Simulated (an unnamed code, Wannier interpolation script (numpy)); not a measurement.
# Strain and the Hall conductivities of LiPd, part 2 of 2

How sensitive is the Hall response of LiPd to the lattice?

unnamed code; LDA, plane waves, spinors with spin–orbit coupling; Wannier interpolation.

So far, spin Hall conductivity: step 4 (interpolation on dense meshes) 814; step 7 (Berry-phase sums) 898.

## (8) Self-consistent run, the unnamed code

Level of this step: LDA plane-wave DFT on spinors with spin-orbit coupling, PAW potentials (unnamed code).

The cell is changed (axial strain +0.040, counted from the unstrained cell), and the chain is run anew.

The cell differs from the one that the last finished run ended in (c 4.046 → 4.296 Å; other edges change by under 0.2 %).

input.yaml

```yaml
crystal:
  lattice:
    - [2.7135609, 0.0, 0.0]
    - [-1.35678045, 2.35001268, 0.0]
    - [0.0, 0.0, 4.295824]
  atoms:
    - { symbol: Li, position: [0.0, 0.0, 0.0] }
    - { symbol: Pd, position: [0.3333333333, 0.6666666667, 0.5] }
kpoints:
  mp_grid: { grid: [9, 9, 5] }
  band_path:
    path:
      - [0.0, 0.0, 0.0]
      - [0.4999999995, 6.0e-10, 0.0]
      - [0.333333333, 0.3333333343, 0.0]
      - [0.0, 0.0, 0.0]
      - [0.0, 0.0, 0.5]
      - [0.4999999995, 6.0e-10, 0.5]
    npoints: 15
scf:
  occupations: { method: fermi_dirac, width: 0.05 }
  n_extra_bands: 17
  max_iter: 120
hamiltonian:
  xc: lda
magnetization:
  noncollinear: true
  spin_orbit: true
output:
  write_bands: true
  eigenvalues: true
checkpoint:
  write: ck
```

Started as:

```
$ dft run input.yaml --threads 4 --pin off --max-ram 9216MiB --backend cpu --events-out ev --progress --plain --runs-dir out
```

Numbers of over 12 decimals in the logs are rounded to 6 here.

Output:

```text
[...]
Crystal: 2 atoms, lattice volume = 27.394 Å³
Basis set: ecut = 420 eV, 537 PW (Γ)
Bands: 38, of which v1, the nominal top of the filled ones, is band 21 counted from 1 (20 counted from 0)
Symmetry: 12 space group operations + 12 with time reversal
[...]
k-points: 36 of 405 (time reversal used)
Projection manifold: j_resolved (fully-relativistic pseudo-atomic orbitals)
[...]
k-point 0: bands = [... 17 lower, 9.2318, 10.6374, 10.6374, 10.8634, 10.8634, 12.2721, 12.2721, 18.5735, ... 13 higher]
  k-point 1: bands = [... 17 lower, 9.2349, 10.6211, 10.6211, 10.8514, 10.8524, 11.3656, 11.3656, 19.9569, ... 13 higher]
  k-point 2: bands = [... 17 lower, 9.2400, 9.8321, 9.8321, 10.6228, 10.6228, 10.8329, 10.8335, 22.8230, ... 13 higher]
  k-point 35: bands = [... 17 lower, 9.0272, 9.9498, 9.9580, 14.8061, 14.8066, 16.6478, 16.6909, 18.0064, ... 13 higher]
[key lines of the parts left out:]
SCF converged after 9 iterations
Magnetization: |M| = 0.0000 μB,  M = (+0.0000, +0.0000, +0.0000) μB
Free energy (F): -7049.088945 eV
Fermi energy:    11.826879 eV
```

It took 3.1 s on 4 threads of Intel Xeon Platinum 8488C (Sapphire Rapids), shared host; peak memory 0.47 GiB.

This step gave:

- Fermi energy: 11.83 eV

The run, held to time reversal, converged; its Fermi energy lies at 11.83 eV on this program's zero.

## (9) The Wannier set

The Wannier step is made anew for this run.

Trial orbitals: Li 2s, Li 2p, Pd 5s, Pd 5p and Pd 4d (26 spinor functions). The windows are counted from the Fermi energy of the run before: outer to 43.5 eV above it, frozen to 3.0 eV.

input.yaml, the sections that differ from step 8:

```yaml
kpoints:
  mp_grid: { grid: [9, 9, 5] }
checkpoint:
  read: ck
output:
  wannier:
    kmesh: [6, 6, 3]
    projections:
      - { species: Li, l: s, shell: 2 }
      - { species: Li, l: p, shell: 2 }
      - { species: Pd, l: s, shell: 5 }
      - { species: Pd, l: p, shell: 5 }
      - { species: Pd, l: d, shell: 4 }
    seedname: w
    disentanglement:
      window: [5.43, 55.29]
      frozen_window: [5.43, 14.83]
      conv_tol: 1.0e-07
      mix: 1.0
    minimise: true
    conv_tol: 1.0e-05
    max_iter: 1500
    write_tb: true
# crystal, scf, hamiltonian, magnetization: as in step 8
```

Output:

```text
[...]
Crystal: 2 atoms, lattice volume = 27.394 Å³
Basis set: ecut = 420 eV, 537 PW (Γ)
Bands: 38, of which v1, the nominal top of the filled ones, is band 21 counted from 1 (20 counted from 0)
Symmetry: 12 space group operations + 12 with time reversal
[...]
k-points: 36 of 405 (time reversal used)
Projection manifold: j_resolved (fully-relativistic pseudo-atomic orbitals)
[...]
WARN: <dir> 368 periodic images of 362 elements of H(R) lie 4.88e-4 to 1.95e-3 Å beyond their element's nearest image, near the 9.77e-4 Å window within which an element is shared among its images; whether they share it moves the interpolated H(k) by 1.8e-2 eV (Frobenius norm, root mean square over the Brillouin zone); at the model's own mesh points H(k) does not change
[key lines of the parts left out:]
SCF converged after 2 iterations
Magnetization: |M| = 0.0000 μB,  M = (+0.0000, +0.0000, +0.0000) μB
Free energy (F): -7049.088945 eV
Fermi energy:    11.826882 eV
```

Run time: 17 s. Hardware: 4 threads; peak memory 0.67 GiB.

Numbers from this step:

```
gauge-invariant spread                         : 18.45 Å²
total spread                                   : 23.28 Å²
line searches of the spread                    : 78
subspace iterations                            : 95
mean miss of frozen states between mesh points : 0.01491 eV
```

## (10) Berry-phase sums

The script again builds its own model from the overlaps and sums it.

berry.in

```
seed = w
model = projections
fermi_energy = 11.82688
temperature = 300
threads = 4
electrons = 11
meshes = 36 36 18  72 72 36  108 108 54
reduce_mesh = true
outer_window = 5.43 52.62
frozen_window = 5.43 14.83
subspace_iterations = 15
spread_steps = 150
start = atomic
l_leaves_out = 2 4  # p shells of the metals
broadening = 0.1
plane = -0.5 -0.5 -0.0  1 0 0  0 1 0
plane_points = 61
node_window = 0.2
node_mesh = 14
bands_file = bands.tsv
path = 0 0 0  0.5 6e-10 0  0.33333333 0.33333333 0  0 0 0  0 0 0.5  0.5 6e-10 0.5
check_window = 1.5
```

Started as:

```
$ python berry.py berry.in
```

Output:

```text
Wannier interpolation of Berry-phase quantities

 bands 70, functions 26, k-points 108 (6 6 3), neighbours 8
 states in the outer window: 52 to 58; frozen: 10 to 14
 subspace: Omega_I = 18.8685 A^2 after 15 iterations; least singular value of the projections 4.49e-02; spread descent 150 steps; share on the trial orbitals 0.9818
 total spread 24.3450 A^2
   n      centre (A)                     spread (A^2)
   1    0.4599    0.3814   -0.0143     0.8904
   2   -0.3968    0.4117   -0.0230     0.9066
   3   -0.0001   -0.0003    0.0401     1.0584
   4   -0.0012   -0.0003    0.0593     1.0576
   5   -0.5240    0.2109   -0.0107     0.9099
   6    0.5779    0.1321   -0.0130     0.8969
[...]
sums are averaged over 24 operations of the point group (12 with time reversal)
 Fermi level of the model for 11 electrons at 300 K: 11.7558 eV (-71 meV from the typed one)

 bands on the path within 1.5 eV of the Fermi level: miss against the run's own, r.m.s. 17.6 meV, largest 79 meV (561 levels)
 model ready after 19 s

 anomalous Hall conductivity at the Fermi level (S/cm)
   mesh            T = 0: yz          zx          xy    |  T: yz          zx          xy       seconds   points summed
   36   36   18          0.0         0.0         0.0  |         0.0         0.0         0.0      10.0     23328
   72   72   36          0.0         0.0         0.0  |         0.0         0.0         0.0       6.4     14364
  108  108   54          0.0         0.0         0.0  |         0.0         0.0         0.0      14.8     39960
 mesh 36 36 18: spin Hall z:xy x:yz y:zx     889.3     403.1      30.4; orbital      78.7      56.0    -395.8; Nernst   0.000   0.000   0.000
 mesh 72 72 36: spin Hall z:xy x:yz y:zx     952.9     413.1      43.4; orbital      50.3      60.3    -418.8; Nernst   0.000   0.000   0.000
 mesh 108 108 54: spin Hall z:xy x:yz y:zx     963.6     428.5      41.4; orbital      54.1      60.2    -415.4; Nernst   0.000   0.000   0.000
 largest part removed by the averaging on the shifted mesh 36 36 18 (noise of model and mesh): ahc 11, shc 30, ohc 107

 at the Fermi level, T = 300 K: states below 11.000, density of states 0.773 /eV a cell
[...]
plasma energies xx yy zz (eV):    7.430    7.430    3.514
[...]
spin Hall conductivity ((hbar/e) S/cm); rows current, columns field
   x         0.0        0.0        0.0
             0.0        0.0      428.5
             0.0      -41.4        0.0
   y         0.0        0.0     -428.5
             0.0        0.0        0.0
            41.4        0.0        0.0
   z         0.0      963.6        0.0
          -963.6        0.0        0.0
             0.0        0.0        0.0
 orbital (atom-centred) Hall conductivity ((hbar/e) S/cm); rows current, columns field
   x         0.0        0.0        0.0
             0.0        0.0       60.2
             0.0      415.4        0.0
   y         0.0        0.0      -60.2
             0.0        0.0        0.0
          -415.4        0.0        0.0
   z         0.0       54.1        0.0
           -54.1        0.0        0.0
             0.0        0.0        0.0
[...]
curvature map on 61 x 61 points: largest |Omega| x y z (A^2)        3.2        2.1       40.2

 touching points of neighbouring bands within 0.2 eV: 2 found (1 s; the search isn't exhaustive)
    k (fractional)              lower band  E-EF (eV)  Chern number
   0.4153   0.0031   0.4302        9      -0.130 line or unresolved
  -0.0003   0.4889   0.4994        9       0.118 line or unresolved

 done after 54 s
```

It took 54 s on 4 threads; peak memory 0.37 GiB; 2.6 min of CPU time.

Counting electrons on the dense mesh moves the Fermi energy by -71 meV from the typed one; the mesh and smearing of the self-consistent run and the miss of the model all enter. All sums of the script use the moved value.

The model follows the run's bands within 1.5 eV of the Fermi energy to 18 meV r.m.s. and 79 meV at worst, inside the 50 and 400 meV that were set as limits.

On the meshes from coarse to fine the spin Hall component z:xy at 300 K reads 889, 953 and 964 (hbar/e) S/cm. The last step changes it by about 1 %, so at the Fermi energy the sum has settled for this model.

## (11) Trends

```csv
run,spin Hall conductivity ((hbar/e) S/cm),"miss along the path near the Fermi energy, r.m.s. (eV)",core-minutes
unstrained,814,0.00614,4.5
volume strain -0.060,898,0.00643,5.2
axial strain +0.040,964,0.0176,4.9
```

The runs together, line x:yz. Spin Hall conductivity, x:yz against shift of the Fermi energy, zero at the neutral filling; values in (hbar/e) S/cm:

```csv
shift of the Fermi energy (eV),unstrained,volume strain -0.060,axial strain +0.040
-1.50,-516,-589,-371
-1.40,-601,45.8,-447
-1.30,-77.7,180,18.4
-1.20,86.5,80,134
-1.10,-2.4,43.3,59.9
-1.00,31.3,55.4,38.4
-0.90,107,113,84.8
-0.80,190,162,151
-0.65,281,233,226
-0.55,341,313,291
-0.45,389,388,347
-0.35,416,419,383
-0.25,443,435,425
-0.15,439,444,439
-0.05,413,418,434
0.00,415,416,428
0.05,412,403,417
0.15,400,370,407
0.25,411,359,392
0.35,414,394,410
0.45,405,381,407
0.55,423,422,416
0.65,424,421,440
0.80,451,452,484
0.90,457,466,544
1.00,454,455,632
1.10,479,499,754
1.20,496,534,834
1.30,554,624,768
1.40,638,706,645
1.50,738,748,519
```

The three components z:xy, x:yz and y:zx, in (ħ/e) S/cm:

```csv
run,z:xy,x:yz,y:zx
unstrained,814,415,16
volume strain -0.060,898,416,16
axial strain +0.040,964,428,41
```

## (12) Outcome

| Property | Result |
| --- | --- |
| spin Hall conductivity z:xy, unstrained | 814 (hbar/e) S/cm |
| spin Hall conductivity z:xy, volume strain -0.060 | 898 (hbar/e) S/cm |
| spin Hall conductivity z:xy, axial strain +0.040 | 964 (hbar/e) S/cm |

What this shows: The component that moves most, z:xy, spans 814 to 964 (ħ/e) S/cm over the 3 runs whose values stand. Atoms moved with the cell and were not relaxed. The key l_leaves_out is set in some of the runs alone, so the orbital Hall values in their logs rest on different operators. Some of the Wannier steps also ran the program's own minimisation, which adds to their cost and isn't used in the sums. Axial strain changes the main axis by the stated share at fixed volume. Only the intrinsic part is computed; wherever there are carriers, scattering adds side-jump and skew parts of either sign.

[Logs and program files are shortened in this print: banners, set-up blocks, solver, clock and traceback lines can be left out without a mark of their own.]

[Logs are printed without paths, hosts, clocks, repeated set-up lines and the standing remarks that a program may print on its own settings, such as how far it seeks lower states.]

[Hosts, paths, dates, database ids (printed as entryN), source tags and the programs' standing remarks are cut or masked in the printed files.]

[Where a cell is said to come from a database of computed structures, the database is the Materials Project.]

[Lattice constants of own cells that a recipe calls measured were typed without a cited source.]
